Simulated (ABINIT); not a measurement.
**TePb (Fm-3m): G0W0 in ABINIT against the bands in the screening**

Aim: move the bands in the screening of a G0W0 run on TePb (Fm-3m) over a wide range.

Program: ABINIT 10.8.3. Level of theory: PBE and many-body steps on it, plane waves. Results are calculated unless marked as measured.

### Step 1. The structure

It takes space group Fm-3m (No. 225, cubic). The conventional cell has a = 6.462 Å, b = 6.462 Å, c = 6.462 Å, α = 90.00°, β = 90.00°, γ = 90.00°. Nearest to Te lie 6 Pb at 3.23 Å. Nearest to Pb lie 6 Te at 3.23 Å. Farther neighbours and most contacts between anions are not listed.

Structure file:

```cif
data_structure
_symmetry_space_group_name_H-M 'P 1'
_symmetry_Int_Tables_number 1
_cell_length_a 4.5693
_cell_length_b 4.5693
_cell_length_c 4.5693
_cell_angle_alpha 60.000
_cell_angle_beta 60.000
_cell_angle_gamma 60.000
_cell_volume 67.46
loop_
_atom_site_label
_atom_site_type_symbol
_atom_site_fract_x
_atom_site_fract_y
_atom_site_fract_z
_atom_site_occupancy
Te1 Te 0.50000 0.50000 0.50000 1
Pb2 Pb 0.00000 0.00000 0.00000 1
```

The cell and positions come from the Crystallography Open Database and are kept as given unless a step says otherwise. Spin-orbit coupling is left out unless a step names it.

### Step 2. Screening, 4×4×4 mesh, 23 bands, screening to 163.3 eV

This step: ABINIT 10.8.3; RPA screening on PBE, plane waves, norm-conserving pseudopotentials.

The RPA dielectric matrix is built and inverted for each q.

run.abi

```
acell 3*1.0 Angstrom
rprim 
  -0.000000000000 3.231000000000 3.231000000000
  3.231000000000 0.000000000000 3.231000000000
  3.231000000000 3.231000000000 0.000000000000
ntypat 2
znucl 52 82
natom 2
typat 1 2
xred 
  0.500000000000 0.500000000000 0.500000000000
  0.000000000000 0.000000000000 0.000000000000
pp_dirpath "pseudos"
pseudos "Te.upf, Pb.upf"
ecut 34
ngkpt 4 4 4
nshiftk 1
shiftk 0 0 0
kptopt 1
chksymbreak 0
istwfk *1
occopt 1
irdwfk 1
optdriver 3
nband 23
ecuteps 6
inclvkb 2
awtr 1
symchi 1
indata_prefix "in"
outdata_prefix "out"
tmpdata_prefix "tmp"
```

Launch:

```bash
$ OMP_NUM_THREADS=1 mpirun -n 8 abinit run.abi > log
```

Output:

```text
.Version 10.8.3 of ABINIT. v10.8.2 released Aug 2026.

 Symmetries : space group Fm -3 m (#225); Bravais cF (face-center cubic)
[... echo of the input left out ...]
== DATASET  1 ==================================================================
-   mpi_nproc: 8, omp_nthreads: 1 (-1 if OMP is not activated)

--- !DatasetInfo
iteration_state: {dtset: 1, }
dimensions: {natom: 2, nkpt: 8, mband: 23, nsppol: 1, nspinor: 1, nspden: 1, mpw: 4338, }
cutoff_energies: {ecut:  34.0, pawecutdg:  -1.0, }
electrons: {nelect:   3.00000000E+01, charge:   0.00000000E+00, occopt:   1.00000000E+00, tsmear:   1.00000000E-02, }

 SCREENING: Calculation of the susceptibility and dielectric matrices

 Based on a program developped by R.W. Godby, V. Olevano, G. Onida, and L. Reining.
 Incorporated in ABINIT by V. Olevano, G.-M. Rignanese, and M. Torrent.
.Using double precision arithmetic ; gwpc =  8

[... cell and pseudopotentials left out ...]
--------------------------------------------------------------------------------

 ==== K-mesh for the wavefunctions ====
 Number of points in the irreducible wedge :     8
[... list of points left out ...]
 Together with 48 symmetry operations and time-reversal symmetry
 yields    64 points in the full Brillouin Zone.

 ==== Q-mesh for the screening function ====
 Number of points in the irreducible wedge :     8
[... list of points left out ...]
 Together with 48 symmetry operations and time-reversal symmetry
 yields    64 points in the full Brillouin Zone.

 setmesh: FFT mesh size selected  =    36x   36x   36
          total number of points  =        46656

 vcoul_init : cutoff-mode = AUXILIARY_FUNCTION
 q-points for optical limit:   1
     1)      0.000010    0.000020    0.000030

- screening: taking advantage of time-reversal symmetry
- Maximum band index for partially occupied states nbvw = 15
- Remaining bands to be divided among processors   nbcw = 8
- Number of bands treated by each node ~1

 Number of electrons calculated from density =   30.0000; Expected =   30.0000
 average of density, n =  0.065900
 r_s =    1.5358
 omega_plasma =   24.7627 [eV]

 calculating chi0 at frequencies [eV] :
  1    0.000000E+00    0.000000E+00
  2    0.000000E+00    2.476267E+01

--------------------------------------------------------------------------------
  q-point number  1        q = ( 0.000000, 0.000000, 0.000000) [r.l.u.]
--------------------------------------------------------------------------------
[... chi0 elements left out ...]
 For q-point:  0.000010 0.000020 0.000030
  dielectric constant =  38.2302
  dielectric constant without local fields =  41.5154

  Average fulfillment of the sum rule on Im[epsilon] for q-point    1 :     12.24  [%]
[... wings left out ...]
  q-point number  2        q = ( 0.250000, 0.000000, 0.000000) [r.l.u.]
--------------------------------------------------------------------------------
[... chi0 elements left out ...]
  Average fulfillment of the sum rule on Im[epsilon] for q-point    2 :     34.65  [%]

 [... 6 further q-points ...]
```

Run time: 7.6 s. Hardware: 8 MPI ranks of Intel Xeon Platinum 8488C (Sapphire Rapids), shared host; peak memory 1.7 GiB; 59 s of CPU time.

Numbers from this step:

| Quantity | Value |
| --- | --- |
| ε∞ with local fields, on this mesh, along the program's q direction | 38.23 |
| the same without local fields | 41.52 |
| plasma frequency | 24.76 eV |
| plane waves in the screening matrix | 331 |

Local fields lower ε∞ by 8 %.

### Step 3. 23 bands

This step: G0W0 on PBE, plane waves, norm-conserving pseudopotentials.

run.abi: that of step 2 with these lines changed.

```diff
@@ -23,8 +23,17 @@
 irdwfk 1
-optdriver 3
-nband 23
+optdriver 4
+nband 124
+gwcalctyp 0
+ecutsigx 34
+symsigma 1
+nkptgw 2
+kptgw 
+  0.5000000000 0.0000000000 0.0000000000
+  0.0000000000 0.0000000000 0.0000000000
+bdgw 
+  13 18
+  13 18
 ecuteps 6
-inclvkb 2
-awtr 1
-symchi 1
+irdscr 1
+ppmodel 1
 indata_prefix "in"
```

Output:

```text
.Version 10.8.3 of ABINIT. v10.8.2 released Aug 2026.

 Symmetries : space group Fm -3 m (#225); Bravais cF (face-center cubic)
[... echo of the input left out ...]
== DATASET  1 ==================================================================
-   mpi_nproc: 8, omp_nthreads: 1 (-1 if OMP is not activated)

--- !DatasetInfo
iteration_state: {dtset: 1, }
dimensions: {natom: 2, nkpt: 8, mband: 124, nsppol: 1, nspinor: 1, nspden: 1, mpw: 4338, }
cutoff_energies: {ecut:  34.0, pawecutdg:  -1.0, }
electrons: {nelect:   3.00000000E+01, charge:   0.00000000E+00, occopt:   1.00000000E+00, tsmear:   1.00000000E-02, }

 SIGMA: Calculation of the GW corrections

 Based on a program developped by R.W. Godby, V. Olevano, G. Onida, and L. Reining.
 Incorporated in ABINIT by V. Olevano, G.-M. Rignanese, and M. Torrent.
.Using double precision arithmetic ; gwpc =  8

[... cell and pseudopotentials left out ...]
--------------------------------------------------------------------------------

 ==== K-mesh for the wavefunctions ====
 Number of points in the irreducible wedge :     8
[... list of points left out ...]
 Together with 48 symmetry operations and time-reversal symmetry
 yields    64 points in the full Brillouin Zone.

 ==== Q-mesh for screening function ====
 Number of points in the irreducible wedge :     8
[... list of points left out ...]
 Together with 48 symmetry operations and time-reversal symmetry
 yields    64 points in the full Brillouin Zone.

 vcoul_init : cutoff-mode = AUXILIARY_FUNCTION
 q-points for optical limit:   1
     1)      0.000010    0.000020    0.000030
 setmesh: FFT mesh size selected  =    45x   45x   45
          total number of points  =        91125

 Number of electrons calculated from density =   30.0000; Expected =   30.0000
 average of density, n =  0.065900
 r_s =    1.5358
 omega_plasma =   24.7627 [eV]

 === KS Band Gaps ===
  >>>> For spin  1
   Minimum direct gap =   0.7358 [eV], located at k-point      :   0.5000  0.0000  0.0000
   Fundamental gap    =   0.7358 [eV], Top of valence bands at :   0.5000  0.0000  0.0000
                                       Bottom of conduction at :   0.5000  0.0000  0.0000
 SIGMA fundamental parameters:
 PLASMON POLE MODEL  1
 number of plane-waves for SigmaX                 4285
 number of plane-waves for SigmaC and W            331
 number of plane-waves for wavefunctions          4285
 number of bands                                   124
 number of independent spin polarizations            1
 number of spinorial components                      1
 number of k-points in IBZ                           8
 number of q-points in IBZ                           8
 number of symmetry operations                      48
 number of k-points in BZ                           64
 number of q-points in BZ                           64
 number of frequencies for dSigma/dE                 9
 frequency step for dSigma/dE [eV]                0.25
 number of omega for Sigma on real axis              0
 max omega for Sigma on real axis  [eV]           0.00
 zcut for avoiding poles [eV]                     0.10

 EPSILON^-1 parameters (SCR file):
 dimension of the eps^-1 matrix on file            331
 dimension of the eps^-1 matrix used               331
 number of plane-waves for wavefunctions          4285
 number of bands                                    23
 number of q-points in IBZ                           8
 number of frequencies                               2
 number of real frequencies                          1
 number of imag frequencies                          1

 matrix elements of self-energy operator (all in [eV])

 Perturbative Calculation

--- !SelfEnergy_ee
iteration_state: {dtset: 1, }
kpoint     : [   0.500,    0.000,    0.000, ]
spin       : 1
KS_gap     :    0.736
QP_gap     :    1.044
Delta_QP_KS:    0.308
data: !SigmaeeData |
     Band     E0 <VxcDFT>   SigX SigC(E0)      Z dSigC/dE  Sig(E)    E-E0       E
       13   3.289 -11.806 -14.356   2.130   0.769  -0.300 -12.129  -0.323   2.966
       14   3.289 -11.806 -14.356   2.130   0.769  -0.300 -12.129  -0.323   2.966
       15   4.179 -12.163 -13.776   1.328   0.784  -0.276 -12.386  -0.224   3.955
       16   4.915  -9.781  -7.151  -2.524   0.796  -0.256  -9.697   0.085   4.999
       17   5.451 -10.045  -7.546  -2.399   0.794  -0.260  -9.966   0.079   5.530
       18   5.451 -10.045  -7.546  -2.399   0.794  -0.260  -9.966   0.079   5.530

--- !SelfEnergy_ee
iteration_state: {dtset: 1, }
kpoint     : [   0.000,    0.000,    0.000, ]
spin       : 1
KS_gap     :    5.441
QP_gap     :    5.840
Delta_QP_KS:    0.399
data: !SigmaeeData |
     Band     E0 <VxcDFT>   SigX SigC(E0)      Z dSigC/dE  Sig(E)    E-E0       E
[...]
16   8.279 -10.803  -7.343  -3.491   0.776  -0.289 -10.827  -0.024   8.255
       17   8.279 -10.803  -7.343  -3.491   0.776  -0.289 -10.827  -0.024   8.255
       18   8.279 -10.803  -7.343  -3.491   0.776  -0.289 -10.827  -0.024   8.255

== END DATASET(S) ==============================================================
================================================================================

 -outvars: echo values of variables after computation  --------
           etotal      0.0000000000E+00
            nband         124
             nkpt           8
          spgroup         225
 [... the other variables as echoed above ...]

 Calculation completed.
```

Elapsed: 16 s, on 8 MPI ranks; peak memory 2.2 GiB.

This step gave:

| Property | Result |
| --- | --- |
| G0W0 gap on the points computed | 1.044 eV |
| starting gap on the mesh | 0.7358 eV |
| k of the valence top | 0.5, 0, 0 |
| k of the conduction bottom | 0.5, 0, 0 |
| Z at the valence top | 0.784 |
| Z at the conduction bottom | 0.796 |
| least direct G0W0 gap on the computed points | 1.044 eV |

### Step 4. Screening, 4×4×4 mesh, 40 bands, screening to 163.3 eV

This step: RPA screening on PBE, plane waves, norm-conserving pseudopotentials.

run.abi: that of step 3 with these lines changed.

```diff
@@ -23,17 +23,8 @@
 irdwfk 1
-optdriver 4
-nband 124
-gwcalctyp 0
-ecutsigx 34
-symsigma 1
-nkptgw 2
-kptgw 
-  0.5000000000 0.0000000000 0.0000000000
-  0.0000000000 0.0000000000 0.0000000000
-bdgw 
-  13 18
-  13 18
+optdriver 3
+nband 40
 ecuteps 6
-irdscr 1
-ppmodel 1
+inclvkb 2
+awtr 1
+symchi 1
 indata_prefix "in"
```

Output:

```text
.Version 10.8.3 of ABINIT. v10.8.2 released Aug 2026.

 Symmetries : space group Fm -3 m (#225); Bravais cF (face-center cubic)
[... echo of the input left out ...]
== DATASET  1 ==================================================================
-   mpi_nproc: 8, omp_nthreads: 1 (-1 if OMP is not activated)

--- !DatasetInfo
iteration_state: {dtset: 1, }
dimensions: {natom: 2, nkpt: 8, mband: 40, nsppol: 1, nspinor: 1, nspden: 1, mpw: 4338, }
cutoff_energies: {ecut:  34.0, pawecutdg:  -1.0, }
electrons: {nelect:   3.00000000E+01, charge:   0.00000000E+00, occopt:   1.00000000E+00, tsmear:   1.00000000E-02, }

 SCREENING: Calculation of the susceptibility and dielectric matrices

 Based on a program developped by R.W. Godby, V. Olevano, G. Onida, and L. Reining.
 Incorporated in ABINIT by V. Olevano, G.-M. Rignanese, and M. Torrent.
.Using double precision arithmetic ; gwpc =  8

[... cell and pseudopotentials left out ...]
--------------------------------------------------------------------------------

 ==== K-mesh for the wavefunctions ====
 Number of points in the irreducible wedge :     8
[... list of points left out ...]
 Together with 48 symmetry operations and time-reversal symmetry
 yields    64 points in the full Brillouin Zone.

 ==== Q-mesh for the screening function ====
 Number of points in the irreducible wedge :     8
[... list of points left out ...]
 Together with 48 symmetry operations and time-reversal symmetry
 yields    64 points in the full Brillouin Zone.

 setmesh: FFT mesh size selected  =    36x   36x   36
          total number of points  =        46656

 vcoul_init : cutoff-mode = AUXILIARY_FUNCTION
 q-points for optical limit:   1
     1)      0.000010    0.000020    0.000030

- screening: taking advantage of time-reversal symmetry
- Maximum band index for partially occupied states nbvw = 15
- Remaining bands to be divided among processors   nbcw = 25
- Number of bands treated by each node ~3

 Number of electrons calculated from density =   30.0000; Expected =   30.0000
 average of density, n =  0.065900
 r_s =    1.5358
 omega_plasma =   24.7627 [eV]

 calculating chi0 at frequencies [eV] :
  1    0.000000E+00    0.000000E+00
  2    0.000000E+00    2.476267E+01

--------------------------------------------------------------------------------
  q-point number  1        q = ( 0.000000, 0.000000, 0.000000) [r.l.u.]
--------------------------------------------------------------------------------
[... chi0 elements left out ...]
 For q-point:  0.000010 0.000020 0.000030
  dielectric constant =  38.4178
  dielectric constant without local fields =  41.6358

  Average fulfillment of the sum rule on Im[epsilon] for q-point    1 :     34.36  [%]
[... wings left out ...]
  q-point number  2        q = ( 0.250000, 0.000000, 0.000000) [r.l.u.]
--------------------------------------------------------------------------------
[... chi0 elements left out ...]
  Average fulfillment of the sum rule on Im[epsilon] for q-point    2 :     54.52  [%]

 [... 6 further q-points ...]
```

The job ended after 17 s (8 MPI ranks; peak memory 1.8 GiB).

Numbers from this step:

| Item | Value |
| --- | --- |
| ε∞ with local fields, on this mesh, along the program's q direction | 38.42 |
| the same without local fields | 41.64 |
| plasma frequency | 24.76 eV |
| plane waves in the screening matrix | 331 |

### Step 5. 40 bands

The self-energy is evaluated for the states that the input lists, and the levels follow from it, in one-shot runs by the linearised quasiparticle equation.

This step: G0W0 on PBE, plane waves, norm-conserving pseudopotentials.

run.abi: that of step 4 with these lines changed.

```diff
@@ -23,8 +23,17 @@
 irdwfk 1
-optdriver 3
-nband 40
+optdriver 4
+nband 124
+gwcalctyp 0
+ecutsigx 34
+symsigma 1
+nkptgw 2
+kptgw 
+  0.5000000000 0.0000000000 0.0000000000
+  0.0000000000 0.0000000000 0.0000000000
+bdgw 
+  13 18
+  13 18
 ecuteps 6
-inclvkb 2
-awtr 1
-symchi 1
+irdscr 1
+ppmodel 1
 indata_prefix "in"
```

Output:

```text
.Version 10.8.3 of ABINIT. v10.8.2 released Aug 2026.

 Symmetries : space group Fm -3 m (#225); Bravais cF (face-center cubic)
[... echo of the input left out ...]
== DATASET  1 ==================================================================
-   mpi_nproc: 8, omp_nthreads: 1 (-1 if OMP is not activated)

--- !DatasetInfo
iteration_state: {dtset: 1, }
dimensions: {natom: 2, nkpt: 8, mband: 124, nsppol: 1, nspinor: 1, nspden: 1, mpw: 4338, }
cutoff_energies: {ecut:  34.0, pawecutdg:  -1.0, }
electrons: {nelect:   3.00000000E+01, charge:   0.00000000E+00, occopt:   1.00000000E+00, tsmear:   1.00000000E-02, }

 SIGMA: Calculation of the GW corrections

 Based on a program developped by R.W. Godby, V. Olevano, G. Onida, and L. Reining.
 Incorporated in ABINIT by V. Olevano, G.-M. Rignanese, and M. Torrent.
.Using double precision arithmetic ; gwpc =  8

[... cell and pseudopotentials left out ...]
--------------------------------------------------------------------------------

 ==== K-mesh for the wavefunctions ====
 Number of points in the irreducible wedge :     8
[... list of points left out ...]
 Together with 48 symmetry operations and time-reversal symmetry
 yields    64 points in the full Brillouin Zone.

 ==== Q-mesh for screening function ====
 Number of points in the irreducible wedge :     8
[... list of points left out ...]
 Together with 48 symmetry operations and time-reversal symmetry
 yields    64 points in the full Brillouin Zone.

 vcoul_init : cutoff-mode = AUXILIARY_FUNCTION
 q-points for optical limit:   1
     1)      0.000010    0.000020    0.000030
 setmesh: FFT mesh size selected  =    45x   45x   45
          total number of points  =        91125

 Number of electrons calculated from density =   30.0000; Expected =   30.0000
[...]
number of omega for Sigma on real axis              0
 max omega for Sigma on real axis  [eV]           0.00
 zcut for avoiding poles [eV]                     0.10

 EPSILON^-1 parameters (SCR file):
 dimension of the eps^-1 matrix on file            331
 dimension of the eps^-1 matrix used               331
 number of plane-waves for wavefunctions          4285
 number of bands                                    40
 number of q-points in IBZ                           8
 number of frequencies                               2
 number of real frequencies                          1
 number of imag frequencies                          1

 matrix elements of self-energy operator (all in [eV])

 Perturbative Calculation

--- !SelfEnergy_ee
iteration_state: {dtset: 1, }
kpoint     : [   0.500,    0.000,    0.000, ]
spin       : 1
KS_gap     :    0.736
QP_gap     :    1.028
Delta_QP_KS:    0.293
data: !SigmaeeData |
     Band     E0 <VxcDFT>   SigX SigC(E0)      Z dSigC/dE  Sig(E)    E-E0       E
       13   3.289 -11.806 -14.356   1.877   0.780  -0.283 -12.331  -0.524   2.765
       14   3.289 -11.806 -14.356   1.877   0.780  -0.283 -12.331  -0.524   2.765
       15   4.179 -12.163 -13.776   1.052   0.789  -0.268 -12.606  -0.443   3.736
[...]
--- !SelfEnergy_ee
iteration_state: {dtset: 1, }
kpoint     : [   0.000,    0.000,    0.000, ]
spin       : 1
KS_gap     :    5.441
QP_gap     :    5.844
Delta_QP_KS:    0.404
data: !SigmaeeData |
     Band     E0 <VxcDFT>   SigX SigC(E0)      Z dSigC/dE  Sig(E)    E-E0       E
[...]
17   8.279 -10.803  -7.343  -3.752   0.777  -0.287 -11.030  -0.227   8.053
       18   8.279 -10.803  -7.343  -3.752   0.777  -0.287 -11.030  -0.227   8.053

== END DATASET(S) ==============================================================
================================================================================

 -outvars: echo values of variables after computation  --------
           etotal      0.0000000000E+00
            nband         124
             nkpt           8
          spgroup         225
 [... the other variables as echoed above ...]

 Calculation completed.
```

It took 15 s on 8 MPI ranks; peak memory 2.2 GiB; 2 min of CPU time.

Numbers from this step:

```yaml
g0w0_gap_on_the_points_computed: 1.028 eV
starting_gap_on_the_mesh: 0.7358 eV
k_of_the_valence_top: 0.5, 0, 0
k_of_the_conduction_bottom: 0.5, 0, 0
z_at_the_valence_top: 0.789
z_at_the_conduction_bottom: 0.799
least_direct_g0w0_gap_on_the_computed_points: 1.028 eV
```

The gap on the mesh goes from 0.74 eV to 1.03 eV, a correction of +0.29 eV.

(Continued in part 2 of 2.)

[Paths, hosts, dates, memory and timing lines, banners, echoed tables and standing remarks are left out of the program output.]

[Logs are printed without paths, hosts, clocks, repeated set-up lines and the standing remarks that a program may print on its own settings, such as how far it seeks lower states.]

[Runs of the session that timed out or met a known fault of the program may be left out.]

[Hosts, paths, dates, database ids (printed as entryN), source tags and the programs' standing remarks are cut or masked in the printed files.]

[G0W0 gaps are taken among the corrected bands and points alone; a level outside them can change the order at an edge.]

[Where the unnamed code stands beside ABINIT at settings called matched, ABINIT's density can come from a denser mesh and the files from another edition; pairs whose starting gaps differed by over 0.03 eV were left out, so agreement reads better than it is.]
